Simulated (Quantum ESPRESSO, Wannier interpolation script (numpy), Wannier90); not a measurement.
# Spin Hall response of V, part 2 of 2

Wanted: a Wannier model of V with spin–orbit coupling and its spin Hall conductivity.

Quantum ESPRESSO and Wannier90; PBE, plane waves, spinors with spin–orbit coupling; Wannier interpolation.

So far. Step 2 (The state with spin–orbit coupling): The run, held to time reversal, converged; its Fermi energy lies at 16.07 eV on this program's zero.

## Step 7: Check of the interpolation

Level of this step: PBE plane-wave DFT on spinors with spin-orbit coupling, PseudoDojo norm-conserving fully relativistic potentials; Wannier interpolation (Wannier90).

Before any sum the model is held against the path.

w.win

```
(the same file with)
geninterp = true
```

On the command line:

```sh
$ OMP_NUM_THREADS=1 postw90.x w > geninterp.out
```

What it wrote:

```text
[excerpt: banners, tables of k-points and intermediate centres left out]
                                    SYSTEM
                                    ------
                              Lattice Vectors (Ang)
                    a_1    -1.514350   1.514350   1.514350
                    a_2     1.514350  -1.514350   1.514350
                    a_3     1.514350   1.514350  -1.514350
                   Unit Cell Volume:      13.89117  (Ang^3)
                        Reciprocal-Space Vectors (Ang^-1)
                    b_1    -0.000000   2.074549   2.074549
                    b_2     2.074549  -0.000000   2.074549
                    b_3     2.074549   2.074549   0.000000
 *----------------------------------------------------------------------------*
 |   Site       Fractional Coordinate          Cartesian Coordinate (Ang)     |
 +----------------------------------------------------------------------------+
 | v    1   0.00000   0.00000   0.00000   |    0.00000   0.00000   0.00000    |
 *----------------------------------------------------------------------------*
 *-------------------------------- POSTW90 -----------------------------------*
 |  Number of Wannier Functions               :                18             |
 |  Number of electrons per state             :                 1             |
 |  Scissor shift applied to conduction bands :             0.000             |
 |  Number of valence bands                   :       not defined             |
 |  Fermi energy (eV)                         :             0.000             |
 |  Output verbosity (1=low, 5=high)          :                 1             |
 |  Timing Level (1=low, 5=high)              :                 1             |
 |  Optimisation (0=memory, 3=speed)          :                 3             |
[... cut ...]
 |  Global interpolation k-points defined     :                 F             |
 *----------------------------------------------------------------------------*
 *----------------------------------------------------------------------------*
 *------------------------Generic Band Interpolation--------------------------*
 |  Compute Properties at given k-points      :                 T             |
 |  Calculate band gradients                  :                 F             |
 |  Write data into a single file             :                 T             |
 *----------------------------------------------------------------------------*
 *---------------------------------- K-MESH ----------------------------------*
 +----------------------------------------------------------------------------+
 |                    Distance to Nearest-Neighbour Shells                    |
 |                    ------------------------------------                    |
 |          Shell             Distance (Ang^-1)          Multiplicity         |
 |          -----             -----------------          ------------         |
 +----------------------------------------------------------------------------+
 | The b-vectors are chosen automatically                                     |
 | The following shells are used:                       1                     |
 +----------------------------------------------------------------------------+
 |                        Shell   # Nearest-Neighbours                        |
 |                        -----   --------------------                        |
 |                          1              12                                 |
 +----------------------------------------------------------------------------+
 | Completeness relation is fully satisfied [Eq. (B1), PRB 56, 12847 (1997)]  |
 +----------------------------------------------------------------------------+
 |                  b_k Vectors (Ang^-1) and Weights (Ang^2)                  |
 |                  ----------------------------------------                  |
 |            No.         b_k(x)      b_k(y)      b_k(z)        w_b           |
 |            ---        --------------------------------     --------        |
 +----------------------------------------------------------------------------+
 |                           b_k Directions (Ang^-1)                          |
 |                           -----------------------                          |
 |            No.           x           y           z                         |
 |            ---        --------------------------------                     |
 +----------------------------------------------------------------------------+
 Reading restart information from file w.chk :
 written on   at 21:51:03 ... done
 *---------------------------------------------------------------------------*
 |                      Generic Band Interpolation routines                  |
 *---------------------------------------------------------------------------*
 |                                All done.                                  |
 *---------------------------------------------------------------------------*
 All done: postw90 exiting
```

Wannier model against the run's bands. Electronic bands along the path, in eV, zero at the Fermi level; # counts the bands kept:

```csv
point,#3,#4,#5,#6,#7,#8,#9,#10
Γ,0.38,0.38,0.38,0.38,0.42,0.42,2.33,2.33
halfway,-0.51,-0.51,0.80,0.80,0.83,0.83,1.88,1.88
H,-2.87,-2.87,3.70,3.70,3.70,3.70,3.75,3.75
halfway,-1.55,-1.55,0.73,0.73,1.51,1.51,3.83,3.83
N,-1.08,-1.08,1.53,1.53,2.32,2.32,2.67,2.67
halfway,-0.39,-0.39,-0.06,-0.06,1.94,1.94,2.01,2.01
Γ,0.38,0.38,0.38,0.38,0.42,0.42,2.33,2.33
halfway,-0.72,-0.72,-0.72,-0.72,2.33,2.33,2.36,2.36
P,-1.09,-1.09,-1.09,-1.09,2.75,2.75,2.75,2.75
halfway,-1.36,-1.36,-0.78,-0.78,2.66,2.66,2.68,2.68
H,-2.87,-2.87,3.70,3.70,3.70,3.70,3.75,3.75
```

The same for DFT:

```csv
point,#3,#4,#5,#6,#7,#8,#9,#10
Γ,0.38,0.38,0.38,0.38,0.42,0.42,2.33,2.33
H,-2.87,-2.87,3.57,3.57,3.57,3.57,3.62,3.62
N,-1.08,-1.08,1.53,1.53,2.32,2.32,2.67,2.67
Γ,0.38,0.38,0.38,0.38,0.42,0.42,2.33,2.33
P,-1.09,-1.09,-1.09,-1.09,2.73,2.73,2.73,2.73
H,-2.87,-2.87,3.57,3.57,3.57,3.57,3.62,3.62
```

This step gave:

```yaml
miss_along_the_path_near_the_fermi_energy_r_m_s: 0.0111 eV
miss_along_the_path_near_the_fermi_energy_largest: 0.0663 eV
```

## Step 8: Berry-phase sums

The spin Berry curvature peaks sharply where spin–orbit coupling splits states near the Fermi energy, so the sum is repeated on finer meshes, and a temperature smooths the occupation step.

A script takes Wannier90's subspace and gauge as they are, with no iterations of its own, and reads the exact spin matrices. Pairs of states closer than 0.02 eV are damped in the spin and orbital sums (the key broadening serves the optics alone). Meshes are rounded to multiples of the Wannier mesh, and the results are averaged over the point group, which imposes its zeros and equalities. 

berry.in

```
seed = w
model = wannier90
reduce_mesh = true
fermi_energy = 16.06566
temperature = 300
threads = 4
electrons = 5
meshes = 48 48 48  96 96 96  144 144 144
outer_window = 9.34 62.32
frozen_window = 9.34 19.07
broadening = 0.2
```

On the command line:

```sh
$ python berry.py berry.in
```

What it wrote:

```text
Wannier interpolation of Berry-phase quantities

 bands 38, functions 18, k-points 216 (6 6 6), neighbours 12
 states in the outer window: 30 to 36; frozen: 4 to 12
 subspace: Omega_I = 12.4081 A^2 [...]; least singular value of the projections 1.55e-01; [...]; share on the trial orbitals 0.9940
 total spread 21.5510 A^2
   n      centre (A)                     spread (A^2)
   1    0.0000    0.0000    0.0000     1.8442
   2    0.0000    0.0000    0.0000     1.8442
   3    0.0000    0.0000    0.0000     1.8268
   4    0.0000    0.0000    0.0000     1.8268
   5    0.0000    0.0000    0.0000     1.8268
   6    0.0000    0.0000    0.0000     1.8268
[...]
sums are averaged over 96 operations of the point group (48 with time reversal)
 Fermi level of the model for 5 electrons at 300 K: 16.0543 eV (-11 meV from the typed one)
 model ready after 6 s

 anomalous Hall conductivity at the Fermi level (S/cm)
   mesh            T = 0: yz          zx          xy    |  T: yz          zx          xy       seconds   points summed
   48   48   48          0.0         0.0         0.0  |         0.0         0.0         0.0      22.7    110592
   96   96   96          0.0         0.0         0.0  |         0.0         0.0         0.0       5.9     31320
  144  144  144          0.0         0.0         0.0  |         0.0         0.0         0.0      16.6     89208
 mesh 48 48 48: spin Hall z:xy x:yz y:zx     -42.0     -42.0     -42.0; orbital    4063.8    4063.8    4063.8; Nernst   0.000   0.000   0.000
 mesh 96 96 96: spin Hall z:xy x:yz y:zx     -41.3     -41.3     -41.3; orbital    4063.3    4063.3    4063.3; Nernst   0.000   0.000   0.000
 mesh 144 144 144: spin Hall z:xy x:yz y:zx     -42.1     -42.1     -42.1; orbital    4063.7    4063.7    4063.7; Nernst   0.000   0.000   0.000
 largest part removed by the averaging on the shifted mesh 48 48 48 (noise of model and mesh): ahc 0, shc 1, ohc 34

 at the Fermi level, T = 300 K: states below 5.000, density of states 1.830 /eV a cell
[...]
plasma energies xx yy zz (eV):    7.819    7.819    7.819
[...]
spin Hall conductivity ((hbar/e) S/cm); rows current, columns field
   x         0.0        0.0        0.0
             0.0        0.0      -42.1
             0.0       42.1        0.0
   y         0.0        0.0       42.1
             0.0        0.0        0.0
           -42.1        0.0        0.0
   z         0.0      -42.1        0.0
            42.1        0.0        0.0
             0.0        0.0        0.0
 orbital (atom-centred) Hall conductivity ((hbar/e) S/cm); rows current, columns field
   x         0.0        0.0        0.0
             0.0        0.0     4063.7
             0.0    -4063.7        0.0
   y         0.0        0.0    -4063.7
             0.0        0.0        0.0
          4063.7        0.0        0.0
   z         0.0     4063.7        0.0
         -4063.7        0.0        0.0
             0.0        0.0        0.0
[...]
done after 51 s
```

Elapsed: 52 s, on 4 threads; peak memory 0.33 GiB.

The model follows the run's bands within 1.5 eV of the Fermi energy to 11 meV r.m.s. and 66 meV at worst, inside the 50 and 400 meV that were set as limits.

On the meshes from coarse to fine the spin Hall component z:xy at 300 K reads -42, -41 and -42 (hbar/e) S/cm. The last step changes it by about 2 %, so at the Fermi energy the sum has settled for this model.

T = 300 K, mesh [144, 144, 144]. Table of spin Hall conductivity, z:xy = x:yz = y:zx by shift of the Fermi energy, zero at the neutral filling:

shift of the Fermi energy (eV), spin Hall conductivity, z:xy = x:yz = y:zx ((hbar/e) S/cm) and a bar from the least value:
```
    -1.50         43 ########################
    -1.35         62 ##########################
    -1.20        113 ##############################
    -1.05        -41 #################
    -0.95       -100 ############
    -0.80        -68 ###############
    -0.65        -64 ###############
    -0.50        -93 #############
    -0.35       -246 
    -0.20        -75 ##############
    -0.05        -44 #################
     0.00        -42 #################
     0.05        -42 #################
     0.20        -60 ################
     0.35       -173 ######
     0.50       -181 #####
     0.65       -192 #####
     0.80       -171 ######
     0.95       -158 #######
     1.05       -147 ########
     1.20       -133 #########
     1.35       -124 ##########
     1.50       -115 ###########
```

## Step 9: Spin Hall conductivity by postw90

postw90 gives one component by its own formula, as a check of size and sign.

w.win

```
(the same file with)
berry = true
berry_task = shc
shc_method = qiao
berry_kmesh = 30 30 30
shc_alpha = 1
shc_beta = 2
shc_gamma = 3
kubo_adpt_smr = false
kubo_smr_fixed_en_width = 0.1
fermi_energy_min = 15.0657
fermi_energy_max = 17.0657
fermi_energy_step = 0.1
```

On the command line:

```sh
$ OMP_NUM_THREADS=1 mpirun -n 4 postw90.x w > shc.out
```

What it wrote:

```text
[excerpt: banners, tables of k-points and intermediate centres left out]
                                    SYSTEM
                                    ------
                              Lattice Vectors (Ang)
                    a_1    -1.514350   1.514350   1.514350
                    a_2     1.514350  -1.514350   1.514350
                    a_3     1.514350   1.514350  -1.514350
                   Unit Cell Volume:      13.89117  (Ang^3)
                        Reciprocal-Space Vectors (Ang^-1)
                    b_1    -0.000000   2.074549   2.074549
                    b_2     2.074549  -0.000000   2.074549
                    b_3     2.074549   2.074549   0.000000
 *----------------------------------------------------------------------------*
 |   Site       Fractional Coordinate          Cartesian Coordinate (Ang)     |
 +----------------------------------------------------------------------------+
 | v    1   0.00000   0.00000   0.00000   |    0.00000   0.00000   0.00000    |
 *----------------------------------------------------------------------------*
 *-------------------------------- POSTW90 -----------------------------------*
 |  Number of Wannier Functions               :                18             |
 |  Number of electrons per state             :                 1             |
 |  Scissor shift applied to conduction bands :             0.000             |
 |  Number of valence bands                   :       not defined             |
 |  Fermi energy     :      21 steps from   15.066 to   17.066 eV             |
 |  Output verbosity (1=low, 5=high)          :                 1             |
 |  Timing Level (1=low, 5=high)              :                 1             |
 |  Optimisation (0=memory, 3=speed)          :                 3             |
[... cut ...]
 +----------------------------------------------------------------------------+
 | Completeness relation is fully satisfied [Eq. (B1), PRB 56, 12847 (1997)]  |
 +----------------------------------------------------------------------------+
 |                  b_k Vectors (Ang^-1) and Weights (Ang^2)                  |
 |                  ----------------------------------------                  |
 |            No.         b_k(x)      b_k(y)      b_k(z)        w_b           |
 |            ---        --------------------------------     --------        |
 +----------------------------------------------------------------------------+
 |                           b_k Directions (Ang^-1)                          |
 |                           -----------------------                          |
 |            No.           x           y           z                         |
 |            ---        --------------------------------                     |
 +----------------------------------------------------------------------------+
 Reading restart information from file w.chk :
 written on   at 21:51:03 ... done
 Reading overlaps from w.mmn in get_AA_R
 Reading spin matrices from w.spn in get_SS_R : Created
 Reading spin matrices from w.spn in get_SHC_R : Created
 Reading overlaps from w.mmn in get_SHC_R
 Properties calculated in module  b e r r y
   * Spin Hall Conductivity
     Qiao's SHC (Phys.Rev.B 98.214402)
     Fermi energy scan
 Calculation started
 Interpolation grid: 30 30 30
 Using fixed smearing
       fixed smearing width    0.100 eV
 Output data files related to Spin Hall conductivity:
   * w-shc-fermiscan.dat
 All done: postw90 exiting
```

T = 0 K, mesh [30, 30, 30]. The spin Hall conductivity, z:xy by shift of the Fermi energy, zero at the Fermi energy typed for the model:

```
shift of the Fermi energy (eV)  spin Hall conductivity, z:xy ((hbar/e) S/cm)
                        -1.000                                         -35.2
                        -0.900                                         -37.9
                        -0.800                                         -40.3
                        -0.700                                         -34.3
                        -0.600                                         -80.9
                        -0.500                                         -62.6
                        -0.400                                          -166
                        -0.300                                         -77.5
                        -0.200                                         -43.2
                        -0.100                                         -38.6
                         0.000                                         -45.6
                         0.100                                         -52.6
                         0.200                                         -68.3
                         0.300                                         -99.5
                         0.400                                          -138
                         0.500                                          -124
                         0.600                                          -154
                         0.700                                          -150
                         0.800                                          -144
                         0.900                                          -134
                         1.000                                          -107
```

The scan is centred on the Fermi energy typed for the model. At zero temperature and on this coarse mesh it is a rough check: at zero shift it gives -45.6, and the dense sum at 300 K gave -42.1 for this component. The two also damp close pairs of states differently (0.1 and 0.02 eV), which matters where spin–orbit splittings are that small.

## Step 10: Size in conductance quanta

The volume an atom is 13.89 Å³, and its cube root, d = 2.40 Å, serves as a length scale. One conductance quantum over that length gives (e²/h)/d = 3.874×10⁻⁵ S / 2.40×10⁻⁸ cm = 1614 S/cm. The computed -42 (ħ/e) × S/cm is -0.03 of that. For a sample with a resistivity of 50 μΩ cm (σ = 2×10⁴ S/cm, a value assumed for the example) the spin Hall angle, θ = (2e/ħ) σ_s/σ, would be 2 × -42/20000 = -0.42 %; authors who leave out the factor 2 quote half of that.

## Step 11: What came out

| Quantity | Value |
| --- | --- |
| spin Hall conductivity z:xy (spin:current,field) at 300 K | -42 (hbar/e) S/cm |
| Wannier functions | 18, miss along the path 11 meV r.m.s. near the Fermi energy |

**Reading.** The spin Hall conductivity z:xy is -42 (hbar/e) S/cm, a small value. Only the intrinsic part is computed; wherever there are carriers, scattering adds side-jump and skew parts of either sign.

[Logs and program files are shortened in this print: banners, set-up blocks, solver, clock and traceback lines can be left out without a mark of their own.]

[Logs are printed without paths, hosts, clocks, repeated set-up lines and the standing remarks that a program may print on its own settings, such as how far it seeks lower states.]

[Hosts, paths, dates, database ids (printed as entryN), source tags and the programs' standing remarks are cut or masked in the printed files.]

[Where a cell is said to come from a database of computed structures, the database is the Materials Project.]

[Lattice constants of own cells that a recipe calls measured were typed without a cited source.]

[This study's Quantum ESPRESSO runs used version 7.5.]
